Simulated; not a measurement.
# EuAl4: which magnetic order is lowest

Wanted: the moments of EuAl4 and the energy of each order that was tried.

Method: PBE with U = 6 eV on Eu f; plane-wave spin-polarised DFT, collinear, PAW, self-consistent single point; PAW set soft_1.

**Measured values to reproduce.**

For EuAl4, tetragonal BaAl4-type (self-flux grown single crystal, 1.8 K), “Charge density wave behavior and order-disorder in the antiferromagnetic metallic series Eu(Ga1-xAlx)4” (2018, arxiv:1804.02076) gives, by magnetisation isotherms up to 7 T: moment (saturation moment per Eu2+) 7 μB [field-saturated moment, rounded value stated collectively for all compounds except x = 0 …].

In doubt: couplings from runs with rigid moments are approximate, which bears on exchange couplings and what follows from them.

## 1. Set-up

It takes space group I4/mmm (No. 139, tetragonal). The conventional cell has a = 4.336 Å, b = 4.336 Å, c = 11.192 Å, α = 90.00°, β = 90.00°, γ = 90.00°. Nearest to Eu lie 16 Al at 3.32 to 3.54 Å. Nearest to Al lie 8 Al at 2.65 to 3.07 Å and 4 Eu at 3.54 Å. Nearest to Al lie 5 Al at 2.56 to 2.65 Å and 4 Eu at 3.32 Å. Farther neighbours are not listed.

As a file:

```cif
data_structure
_symmetry_space_group_name_H-M 'I4/mmm'
_symmetry_Int_Tables_number 139
_cell_length_a 4.3359
_cell_length_b 4.3359
_cell_length_c 11.1919
_cell_angle_alpha 90.000
_cell_angle_beta 90.000
_cell_angle_gamma 90.000
_cell_volume 210.41
loop_
_atom_site_label
_atom_site_type_symbol
_atom_site_symmetry_multiplicity
_atom_site_Wyckoff_symbol
_atom_site_fract_x
_atom_site_fract_y
_atom_site_fract_z
_atom_site_occupancy
Eu1 Eu 2 a 0.00000 0.00000 0.00000 1
Al1 Al 4 d 0.00000 0.50000 0.25000 1
Al2 Al 4 e 0.50000 0.50000 0.11422 1
```

## 2. Run 1 (ferro +)

The first start has every moment pointing the same way.

input.yaml

```yaml
crystal:
  lattice:
    - [-2.16793605, 2.16793605, 5.59596076]
    - [2.16793605, -2.16793605, 5.59596076]
    - [2.16793605, 2.16793605, -5.59596076]
  atoms:
    - { symbol: Eu, position: [0.0, 0.0, 0.0], spin: 7.0 }
    - { symbol: Al, position: [0.75, 0.25, 0.5] }
    - { symbol: Al, position: [0.25, 0.75, 0.5] }
    - { symbol: Al, position: [0.61421814, 0.61421814, 0.0] }
    - { symbol: Al, position: [0.38578186, 0.38578186, 0.0] }
magnetization:
  spin_polarized: true
kpoints:
  mp_grid: { grid: [10, 10, 10] }
hamiltonian:
  xc: pbe
  hubbard:
    sites: [{ species: Eu, l: f, u_eff: 6.0 }]
    projectors: ortho-atomic
  pseudopotentials: { kind: paw, paw: { folder: soft_1 } }
scf:
  occupations: { method: fermi_dirac, width: 0.05 }
  lower_state_search: "off"
checkpoint:
  write: ground.run
  compress: false
  write_wavefunctions: false
  write_every: 100000
```

Started as:

```console
dft run input.yaml --threads 4 --pin off --max-ram 8192MiB --backend cpu --events-out ev --progress --plain --runs-dir out
```

Numbers of over 12 decimals in the logs are rounded to 6 here.

Output:

```text
basis.fft_grid_basis auto: the FFT boxes are laid along the combinations [[1, 0, 1], [0, 1, 1], [0, 0, 1]] of the cell's own vectors, 4.336, 4.336 and 6.381 Å long. The dense box has 30×30×45 points. Along the cell's own vectors, as sized, it would have 45×45×45, 2.25 times as many. Of the 16 symmetry operations that the crystal satisfies within crystal.symmetry.tolerance (time reversal apart; of a slab, those that k [...]
Engine: dft, aarch64-unknown-linux-gnu
Pseudopotentials: kind: paw
Pseudopotential: Eu, paw, valence charge 17, recommended cutoff 420 eV (normal), soft_1/Eu.paw
Pseudopotential: Al, paw, valence charge 3, recommended cutoff 420 eV (normal), soft_1/Al.paw
Functional definition: PBE
  parameter kappa = 0.804
  parameter beta = 0.066725
  exchange = pbe_x(kappa = kappa, mu = beta*pi^2/3)
  correlation = pbe_c(beta = beta)
Crystal: 5 atoms, lattice volume = 105.203 Å³
Basis set: ecut = 420 eV, 2059 PW (Γ), FFT grids on a1+a3, a2+a3, a3
Bands: 23, of which v1, the nominal top of the filled ones, is band 15 counted from 1 (14 counted from 0)
Symmetry: 16 space group operations
Space group: I4/mmm (ITA 139), of the structure as read, at distance tolerance 4.7e-5 Å
Magnetic group: BNS 139.531 (UNI 1191), of the structure as read, at distance tolerance 4.7e-5 Å
k-points: 102 of 1000
Non-local potential: Eu, projectors of the file, l = 0: 3, l = 1: 2, l = 2: 2, l = 3: 3
Non-local potential: Al, projectors of the file, l = 0: 2, l = 1: 2, l = 2: 1
PAW form: soft (Blöchl's): semilocal exchange-correlation on the pseudo side does not see the compensation charge
PAW one-centre angular grid: Eu, 590 points (default); XC on 64 Gauss nodes
PAW one-centre angular grid: Al, 110 points (default); XC on 64 Gauss nodes
Initial density: superposition of atomic densities (chi_scale 0.1, normalization cell)
Starting moments: Σ|m| = 7 μB on 1 of 5 sites
Initial wavefunctions: pseudopotential atomic-orbital guess
Functional: x = pbe(κ = 0.804, μ = 0.219515), c = pbe(β = 0.066725)
SCF iter   1: F=—  HF=-10915.994220 eV  |F-HF|=—  |Δ(HF+E_count)|=         —  Δρ=1.77e-1 (↑1.77e-1 ↓1.33e-1)  dr2=2.36e0  dr2_m=2.31e1  M=7.320 μB ∫|m|=7.568 μB  β_m=1.00  ethr=3.10e-3  ⟨swp⟩=6.8  Hψ=25766  notcnv=0
preconditioner: auto → Kerker (q_TF=auto, 2.201 Å⁻¹)  [metal: Δε(μ)=0.011 eV  Ē_g=8.641 eV  σ=0.050 eV  W_gap=0.06  n_scr=14 (ndim 8)  ℏωp=17.7 eV  f_vac=0.000  D(μ)=1.45/eV (n_scr^D=10)]
spin=Collinear: Kerker preconditioning applied to the charge; magnetization (m = ρ↑ − ρ↓) channel mixes plain (no charge-response kernel on spin).
SCF iter   2: F=—  HF=-10910.117737 eV  |F-HF|=—  |Δ(HF+E_count)|=    5.88e0  Δρ=2.90e-2 (↑2.90e-2 ↓1.44e-2)  dr2=6.12e-1  dr2_m=3.48e-1  M=7.122 μB ∫|m|=7.386 μB  β_m=1.00  ethr=3.10e-3  ⟨swp⟩=3.0  Hψ=12889  notcnv=0  defer=377
SCF iter   3: F=—  HF=-10912.471370 eV  |F-HF|=—  |Δ(HF+E_count)|=    2.35e0  Δρ=7.46e-3 (↑7.46e-3 ↓5.60e-3)  dr2=1.54e-1  dr2_m=4.29e-3  M=7.068 μB ∫|m|=7.309 μB  β_m=1.00  ethr=2.11e-3  ⟨swp⟩=2.8  Hψ=9966  notcnv=0  defer=377
SCF iter   4: F=—  HF=-10914.980322 eV  |F-HF|=—  |Δ(HF+E_count)|=    2.51e0  Δρ=5.75e-3 (↑5.75e-3 ↓2.16e-3)  dr2=1.78e-2  dr2_m=1.11e-2  M=7.044 μB ∫|m|=7.273 μB  β_m=0.30  ethr=5.32e-4  ⟨swp⟩=2.9  Hψ=9592  notcnv=0  defer=375
SCF iter   5: F=—  HF=-10916.662631 eV  |F-HF|=—  |Δ(HF+E_count)|=    1.68e0  Δρ=3.69e-3 (↑9.02e-4 ↓3.69e-3)  dr2=7.26e-3  dr2_m=4.45e-3  M=7.055 μB ∫|m|=7.278 μB  β_m=1.00  ethr=6.15e-5  ⟨swp⟩=2.5  Hψ=9847  notcnv=0  defer=373
SCF iter   6: F=—  HF=-10917.312630 eV  |F-HF|=—  |Δ(HF+E_count)|=   6.50e-1  Δρ=3.65e-3 (↑3.65e-3 ↓1.21e-3)  dr2=7.50e-3  dr2_m=5.18e-3  M=7.043 μB ∫|m|=7.260 μB  β_m=0.30  ethr=2.50e-5  ⟨swp⟩=2.6  Hψ=9450  notcnv=0  defer=368
SCF iter   7: F=—  HF=-10917.676031 eV  |F-HF|=—  |Δ(HF+E_count)|=   3.63e-1  Δρ=1.96e-3 (↑1.96e-3 ↓1.47e-3)  dr2=1.09e-3  dr2_m=2.77e-3  M=7.047 μB ∫|m|=7.262 μB  β_m=0.30  ethr=2.50e-5  ⟨swp⟩=2.2  Hψ=9421  notcnv=0  defer=368
SCF iter   8: F=—  HF=-10917.828244 eV  |F-HF|=—  |Δ(HF+E_count)|=   1.52e-1  Δρ=1.65e-3 (↑5.66e-4 ↓1.65e-3)  dr2=3.63e-3  dr2_m=4.15e-4  M=7.055 μB ∫|m|=7.269 μB  β_m=1.00  ethr=3.74e-6  ⟨swp⟩=2.4  Hψ=8762  notcnv=0  defer=368
SCF iter   9: F=—  HF=-10917.910141 eV  |F-HF|=—  |Δ(HF+E_count)|=   8.19e-2  Δρ=4.29e-4 (↑3.61e-4 ↓4.29e-4)  dr2=7.84e-6  dr2_m=1.49e-4  M=7.052 μB ∫|m|=7.265 μB  β_m=1.00  ethr=3.74e-6  ⟨swp⟩=2.2  Hψ=8600  notcnv=0  defer=367
SCF iter  10: F=—  HF=-10917.942004 eV  |F-HF|=—  |Δ(HF+E_count)|=   3.19e-2  Δρ=1.95e-4 (↑8.00e-5 ↓1.95e-4)  dr2=3.61e-5  dr2_m=1.19e-5  M=7.053 μB ∫|m|=7.267 μB  β_m=0.30  ethr=2.70e-8  ⟨swp⟩=3.0  Hψ=10403  notcnv=0  defer=362
Mixer restart at iter 10: flushing history
spin-set hold released at iteration 10 (site moments contracting): the magnetisation degrees of freedom join the quasi-Newton model from the next iteration; the mixer history was flushed
SCF iter  11: F=—  HF=-10917.955988 eV  |F-HF|=—  |Δ(HF+E_count)|=   1.40e-2  Δρ=2.39e-4 (↑1.00e-4 ↓2.39e-4)  dr2=2.69e-5  dr2_m=2.49e-5  M=7.053 μB ∫|m|=7.267 μB  β_m=0.65  ethr=2.70e-8  ⟨swp⟩=3.0  Hψ=8145  notcnv=0  defer=362
SCF iter  12: F=—  HF=-10917.970185 eV  |F-HF|=—  |Δ(HF+E_count)|=   1.42e-2  Δρ=3.11e-4 (↑3.11e-4 ↓1.17e-4)  dr2=3.61e-5  dr2_m=4.38e-5  M=7.052 μB ∫|m|=7.265 μB  β_m=0.76  ethr=2.70e-8  ⟨swp⟩=3.0  Hψ=10890  notcnv=0  defer=362
SCF iter  13: F=—  HF=-10917.970196 eV  |F-HF|=—  |Δ(HF+E_count)|=   1.05e-5  Δρ=9.51e-5 (↑9.51e-5 ↓4.97e-5)  dr2=1.79e-5  dr2_m=7.71e-7  M=7.053 μB ∫|m|=7.266 μB  β_m=0.65  ethr=2.70e-8  ⟨swp⟩=2.0  Hψ=7613  notcnv=0  defer=361
SCF iter  14: F=—  HF=-10917.970187 eV  |F-HF|=—  |Δ(HF+E_count)|=   8.97e-6  Δρ=1.64e-5 (↑1.07e-5 ↓1.64e-5)  dr2=3.63e-8  dr2_m=1.74e-7  M=7.053 μB ∫|m|=7.266 μB  β_m=0.76  ethr=3.45e-10  ⟨swp⟩=9.6  Hψ=29697  notcnv=0
SCF iter  15: F=—  HF=-10917.970187 eV  |F-HF|=—  |Δ(HF+E_count)|=   4.84e-7  Δρ=6.60e-6 (↑2.98e-6 ↓6.60e-6)  dr2=1.45e-8  dr2_m=2.07e-8  M=7.053 μB ∫|m|=7.266 μB  β_m=0.88  ethr=1.25e-10  ⟨swp⟩=3.0  Hψ=10600  notcnv=0
SCF iter  16: F=-10917.970187 eV  HF=-10917.970187 eV  |F-HF|=4.01e-9  |Δ(HF+E_count)|=   9.86e-8  Δρ=1.62e-6 (↑7.26e-7 ↓1.62e-6)  dr2=1.34e-9  dr2_m=1.19e-9  M=7.053 μB ∫|m|=7.266 μB  ethr=5.01e-11  ⟨swp⟩=2.5  Hψ=10189  notcnv=0
SCF 1 converged in 16 iterations: F = -10917.970187 eV  dr2 = 1.34e-9
  greatest PAW one-centre occupation: 1.000 electrons in one spin orbital (limit 2), on the Eu atom at site 0 (counted from 0), in its partial waves of l = 0
SCF converged after 16 iterations
Magnetization: 7.0531 μB (18.0266 up, 10.9734 down)
Absolute magnetization: 7.2667 μB (∫|ρ↑−ρ↓|, with the PAW one-centre terms)
Spin contamination: 0.0537 ħ² per cell (⟨S²⟩ above its minimum at these occupations)
Per-site moments (μB) at R_I (Å): [(6.932134, 1.370220), (-0.018989, 1.092098), (-0.018989, 1.092098), (-0.011732, 1.054614), (-0.011732, 1.054614)]
Free energy (F): -10917.970187 eV
Harris-Foulkes:  -10917.970187 eV  (|F-HF|=4.01e-9)
Internal energy: -10917.957000 eV  (E = F + TS)
E sigma→0 (E₀):  -10917.963594 eV
Entropy (-TS):   -0.013187 eV (-2.637 meV/atom)
Fermi energy:    8.453976 eV
--- Per-component energies (eV) ---
  E_band       = -13.128135
  E_kinetic    = 381.667575
  E_local      = -2620.733057  (includes V_loc(G=0)·N_el)
  E_nonlocal   = 720.261711
  E_hartree    = 1088.732229
  E_xc         = -296.324303
  E_vxc        = -286.439159  (∫ρ·V_xc dr)
  E_hubbard    = 0.226610  (on-site DFT+U / exact-exchange correction)
  E_vhub       = -20.369337  (the Hubbard potential's part of the band-sum identity)
  E_paw        = -8346.178163  (= ΣΔE_a)
  E_vpaw       = -364.978900  (= ΣTr[D̂ρ^β])
  E_aug_tail   = -0.000007  (compensation charges beyond the density's cutoff)
  E_ewald      = -1845.609596
  E_smearing   = -0.013187  (= −TS)
  E_closure    = -0.000000  (closes the sum)
  Σ components = -10917.970187   (vs F -10917.970187, Δ=0.00e0)
Occupation matrices written to <dir>
```

It took 18 s on 4 threads of Arm Neoverse V1, shared host; peak memory 0.73 GiB.

The column dr2 measures how far the density is from self-consistency, as an energy; F and HF (Harris–Foulkes) agree once it is small.

Site moment by atom:

```tsv
atom	site moment (μB)
Eu1	6.93
Al2	-0.02
Al3	-0.02
Al4	-0.01
Al5	-0.01
```

The run ends ferromagnetic, with moments up to 6.93 μB.

## 3. Start 2: antiferro q=(1/2,1/2,1/2) +−

Wavevectors q are in fractions of the reciprocal vectors of the first cell as typed.

Now an order with opposed moments, at the same cutoff and smearing.

The cell is doubled to 10 atoms to hold this order.

input.yaml, the sections that differ from step 2:

```yaml
crystal:
  lattice:
    - [-4.3358721, 4.3358721, 11.19192152]
    - [0.0, 0.0, 11.19192152]
    - [0.0, 4.3358721, 0.0]
  atoms:
    - { symbol: Eu, position: [0.0, 0.0, 0.0], spin: 7.0 }
    - { symbol: Eu, position: [0.5, 0.0, 0.0], spin: -7.0 }
    - { symbol: Al, position: [0.0, 0.25, 0.5] }
    - { symbol: Al, position: [0.5, 0.25, 0.5] }
    - { symbol: Al, position: [0.5, 0.75, 0.5] }
    - { symbol: Al, position: [0.0, 0.75, 0.5] }
    - { symbol: Al, position: [0.0, 0.61421814, 0.0] }
    - { symbol: Al, position: [0.5, 0.61421814, 0.0] }
    - { symbol: Al, position: [0.0, 0.38578186, 0.0] }
    - { symbol: Al, position: [0.5, 0.38578186, 0.0] }
kpoints:
  mp_grid: { grid: [5, 10, 10] }
# magnetization, hamiltonian, scf, checkpoint: as in step 2
```

Output:

```text
[...]
Crystal: 10 atoms, lattice volume = 210.406 Å³
Basis set: ecut = 420 eV, 4133 PW (Γ)
Bands: 46, of which v1, the nominal top of the filled ones, is band 29 counted from 1 (28 counted from 0)
Symmetry: 16 space group operations
[...]
k-points: 63 of 500
[...]
Starting moments: Σ|m| = 14 μB on 2 of 10 sites
Starting magnetic order: antiferromagnet; a translation exchanges its spin sublattices: spin-degenerate at every k-point
[...]
SCF iter   1: F=—  HF=-21832.015996 eV  |F-HF|=—  |Δ(HF+E_count)|=         —  Δρ=1.57e-1 (↑1.57e-1 ↓1.57e-1)  dr2=4.73e0  dr2_m=4.62e1  M=0.000 μB ∫|m|=15.170 μB  β_m=1.00  ethr=3.10e-3  ⟨swp⟩=7.8  Hψ=15519  notcnv=0  defer=113
[...]
SCF iter  13: F=-21835.940989 eV  HF=-21835.940989 eV  |F-HF|=1.83e-9  |Δ(HF+E_count)|=   1.22e-7  Δρ=1.88e-6 (↑1.88e-6 ↓1.88e-6)  dr2=2.65e-8  dr2_m=9.65e-10  M=0.000 μB ∫|m|=14.477 μB  ethr=1.72e-10  ⟨swp⟩=19.4  Hψ=21452  notcnv=0
SCF 1 converged in 13 iterations: F = -21835.940989 eV  dr2 = 2.65e-8
[...]
SCF converged after 13 iterations
Magnetization: 0.0000 μB (29.0000 up, 29.0000 down)
Absolute magnetization: 14.4800 μB (∫|ρ↑−ρ↓|, with the PAW one-centre terms)
[...]
Per-site moments (μB) at R_I (Å): [(6.935421, 1.370220), (-6.935421, 1.370220), (1.2787606127840576e-16, 1.092098), (-2.019647049356662e-17, 1.092098), (-6.792673419320965e-17, 1.092098), (1.276260213240488e-16, 1.092098), (0.00204069, 1.054614), (-0.00204069, 1.054614), (0.00204069, 1.054614), (-0.00204069, 1.054614)]
Free energy (F): -21835.940989 eV
[...]
Internal energy: -21835.913205 eV  (E = F + TS)
E sigma→0 (E₀):  -21835.927097 eV
Entropy (-TS):   -0.027784 eV (-2.778 meV/atom)
Fermi energy:    8.450209 eV
[...]
Occupation matrices written to <dir>
```

It took 23 s on 4 threads; peak memory 1.4 GiB.

Site moment by atom:

```tsv
atom	site moment (μB)
Eu1	6.94
Eu2	-6.94
Al3	0.00
Al4	0.00
Al5	0.00
Al6	0.00
Al7	0.00
Al8	0.00
Al9	0.00
Al10	0.00
```

The run ends antiferromagnetic, with moments up to 6.94 μB, 0.0614 meV an atom below the first run in free energy.

## 4. Start 3: antiferro q=(0,0,1/2) +−

A self-consistent run from these starting moments shows which magnetic state they lead to.

The cell is doubled to 10 atoms to hold this order.

This run holds the same structure in another cell (a 12.762 → 6.381 Å, b 11.192 → 6.381 Å, c 4.336 → 12.762 Å, α 90.0 → 140.3°, β 70.1 → 140.3°, γ 28.7 → 57.4°).

input.yaml, the sections that differ from step 3:

```yaml
crystal:
  lattice:
    - [-2.16793605, 2.16793605, 5.59596076]
    - [2.16793605, -2.16793605, 5.59596076]
    - [4.3358721, 4.3358721, -11.19192152]
  atoms:
    - { symbol: Eu, position: [0.0, 0.0, 0.0], spin: 7.0 }
    - { symbol: Eu, position: [0.0, 0.0, 0.5], spin: -7.0 }
    - { symbol: Al, position: [0.75, 0.25, 0.25] }
    - { symbol: Al, position: [0.75, 0.25, 0.75] }
    - { symbol: Al, position: [0.25, 0.75, 0.25] }
    - { symbol: Al, position: [0.25, 0.75, 0.75] }
    - { symbol: Al, position: [0.61421814, 0.61421814, 0.0] }
    - { symbol: Al, position: [0.61421814, 0.61421814, 0.5] }
    - { symbol: Al, position: [0.38578186, 0.38578186, 0.0] }
    - { symbol: Al, position: [0.38578186, 0.38578186, 0.5] }
kpoints:
  mp_grid: { grid: [10, 10, 5] }
# magnetization, hamiltonian, scf, checkpoint: as in step 3
```

Output:

```text
[...]
Crystal: 10 atoms, lattice volume = 210.406 Å³
Basis set: ecut = 420 eV, 4141 PW (Γ)
Bands: 46, of which v1, the nominal top of the filled ones, is band 29 counted from 1 (28 counted from 0)
Symmetry: 8 space group operations
[...]
k-points: 93 of 500
[...]
Starting moments: Σ|m| = 14 μB on 2 of 10 sites
[...]
Free energy (F): -21835.937487 eV
[...]
Internal energy: -21835.909792 eV  (E = F + TS)
E sigma→0 (E₀):  -21835.923639 eV
Entropy (-TS):   -0.027695 eV (-2.770 meV/atom)
Fermi energy:    8.460991 eV
[...]
Occupation matrices written to <dir>
[key lines of the parts left out:]
SCF converged after 16 iterations
Magnetization: 0.0000 μB (29.0000 up, 29.0000 down)
```

The job ended after 28 s (4 threads; peak memory 1.8 GiB).

Site moment by atom:

```tsv
atom	site moment (μB)
Eu1	6.93
Eu2	-6.93
Al3	0.00
Al4	0.00
Al5	0.00
Al6	0.00
Al7	0.00
Al8	0.00
Al9	0.00
Al10	0.00
```

The run ends antiferromagnetic, with moments up to 6.93 μB, 0.289 meV an atom above the first run in free energy.

## 5. Order 4, typed as antiferro q=(0,1/2,0) +−

The density is converged from the given moments; the state reached depends on that start.

This order needs a doubled cell of 10 atoms.

This run holds the same structure in another cell (b 6.381 → 12.762 Å, c 12.762 → 6.381 Å).

input.yaml, the sections that differ from step 4:

```yaml
crystal:
  lattice:
    - [-2.16793605, 2.16793605, 5.59596076]
    - [4.3358721, -4.3358721, 11.19192152]
    - [2.16793605, 2.16793605, -5.59596076]
  atoms:
    - { symbol: Eu, position: [0.0, 0.0, 0.0], spin: 7.0 }
    - { symbol: Eu, position: [0.0, 0.5, 0.0], spin: -7.0 }
    - { symbol: Al, position: [0.75, 0.125, 0.5] }
    - { symbol: Al, position: [0.75, 0.625, 0.5] }
    - { symbol: Al, position: [0.25, 0.375, 0.5] }
    - { symbol: Al, position: [0.25, 0.875, 0.5] }
    - { symbol: Al, position: [0.61421814, 0.30710907, 0.0] }
    - { symbol: Al, position: [0.61421814, 0.80710907, 0.0] }
    - { symbol: Al, position: [0.38578186, 0.19289093, 0.0] }
    - { symbol: Al, position: [0.38578186, 0.69289093, 0.0] }
kpoints:
  mp_grid: { grid: [10, 5, 10] }
# magnetization, hamiltonian, scf, checkpoint: as in step 4
```

Output:

```text
[...]
Crystal: 10 atoms, lattice volume = 210.406 Å³
Basis set: ecut = 420 eV, 4115 PW (Γ), FFT grids on a1+a3, a2+2a3, a3
Bands: 46, of which v1, the nominal top of the filled ones, is band 29 counted from 1 (28 counted from 0)
Symmetry: 4 space group operations
[...]
k-points: 141 of 500
[...]
Starting moments: Σ|m| = 14 μB on 2 of 10 sites
[...]
Free energy (F): -21835.933181 eV
[...]
Internal energy: -21835.905809 eV  (E = F + TS)
E sigma→0 (E₀):  -21835.919495 eV
Entropy (-TS):   -0.027372 eV (-2.737 meV/atom)
Fermi energy:    8.461490 eV
[...]
Occupation matrices written to <dir>
[key lines of the parts left out:]
SCF converged after 13 iterations
Magnetization: 0.0000 μB (29.0000 up, 29.0000 down)
```

Run time: 35 s. Hardware: 4 threads; peak memory 2.3 GiB; 2.3 min of CPU time.

The run ends antiferromagnetic, with moments up to 6.93 μB, 0.719 meV an atom above the first run in free energy.

## 6. Energies of the orders

Lowest of the starts tried; no proof of the ground state. Ranking, by row:

```tsv
typed order	final state	order kept	energy over the lowest (meV an atom)	energy (meV a magnetic atom)	largest moment (μB)	net moment (μB a cell)	atoms
antiferro q=(1/2,1/2,1/2) +-	antiferromagnetic	yes	0	0	6.935	0	10
ferro +	ferromagnetic	yes	0.061	0.307	6.932	7.053	5
antiferro q=(0,0,1/2) +-	antiferromagnetic	yes	0.35	1.751	6.933	0	10
antiferro q=(0,1/2,0) +-	antiferromagnetic	yes	0.781	3.904	6.929	0	10
```

## 7. Check by the couplings

Couplings from a run on the lowest state (rigid moments), for some of the shells:

```tsv
pair	distance (Å)	mean J (meV)	range within the shell (meV)
Eu–Eu	4.34	0.277	0
Eu–Eu	6.13	0.231	0
Eu–Eu	6.38	0.0772	0
Eu–Eu	8.67	-0.0160	0
Eu–Eu	8.85	0.0151	0
Eu–Eu	9.70	-0.00631	0
```

With E = −Σ J e·e over ordered pairs, summed pair by pair out to 10.77 Å, the orders cost (meV a magnetic atom):

```tsv
typed order	self-consistent	from the couplings
antiferro q=(1/2,1/2,1/2) +-	0.0	0.0
ferro +	0.3	0.2
antiferro q=(0,0,1/2) +-	1.8	2.2
antiferro q=(0,1/2,0) +-	3.9	3.0
```

## 8. What came out

| Property | Result |
| --- | --- |
| lowest state found | antiferromagnetic (typed antiferro q=(1/2,1/2,1/2) +−) |
| largest site moment in that state | 6.94 μB |
| net moment a cell in that state | 0 μB |
| next state | ferromagnetic, 0.307 meV a magnetic atom higher |

What this shows: Of the runs that finished, the antiferromagnetic state from the start «antiferro q=(1/2,1/2,1/2) +−» lies lowest, with moments up to 6.94 μB, 0.31 meV a magnetic atom below the next, a ferromagnetic state. The two lowest states lie so close that the mesh, the functional or spin–orbit coupling could swap them. The moments on Eu change by no more than 1 % between the orders, so they keep their size. The couplings rank the orders as the self-consistent runs do; the largest miss is 0.901 meV, on an order at 3.90 meV. The smearing matters: by the energies extrapolated to zero width, «ferro +» would come first. These are free energies at a smearing of 0.05 eV.

To bear in mind: Only free energies at a smearing of 0.05 eV are compared; with states at the Fermi level the differences shift at zero width. Only the starts of this study were tried; further patterns, canted and longer-period orders are not in the ranking. Computed site moments are spin alone, and a bulk measurement is set against the net moment of the parallel state; measured ones hold the orbital part as well. The cell is a computed entry of a database, at its computed volume; whether it is the phase that this substance takes at low temperature was not checked, so the results belong to this structure alone. The program's own search for lower states was off in the run that this rests on. The 4f shell is half filled, so it carries no orbital moment to first order.

Computed beside measured:

| quantity | measured | PBE with U = 6 eV on Eu f |
| --- | --- | --- |
| moment (net of the parallel state, a Eu) (μB) | 7 | 7.05 (+0.8 %) |

Measured values from arxiv:1804.02076 (2018).

**Verdict.** The moment is off by +0.8 %. No cell relaxation is part of this session.

[Logs and program files are shortened in this print: banners, set-up blocks, solver, clock and traceback lines can be left out without a mark of their own.]

[Logs are printed without paths, hosts, clocks, repeated set-up lines and the standing remarks that a program may print on its own settings, such as how far it seeks lower states.]

[Hosts, paths, dates, database ids (printed as entryN), source tags and the programs' standing remarks are cut or masked in the printed files.]

[Where a cell is said to come from a database of computed structures, the database is the Materials Project.]
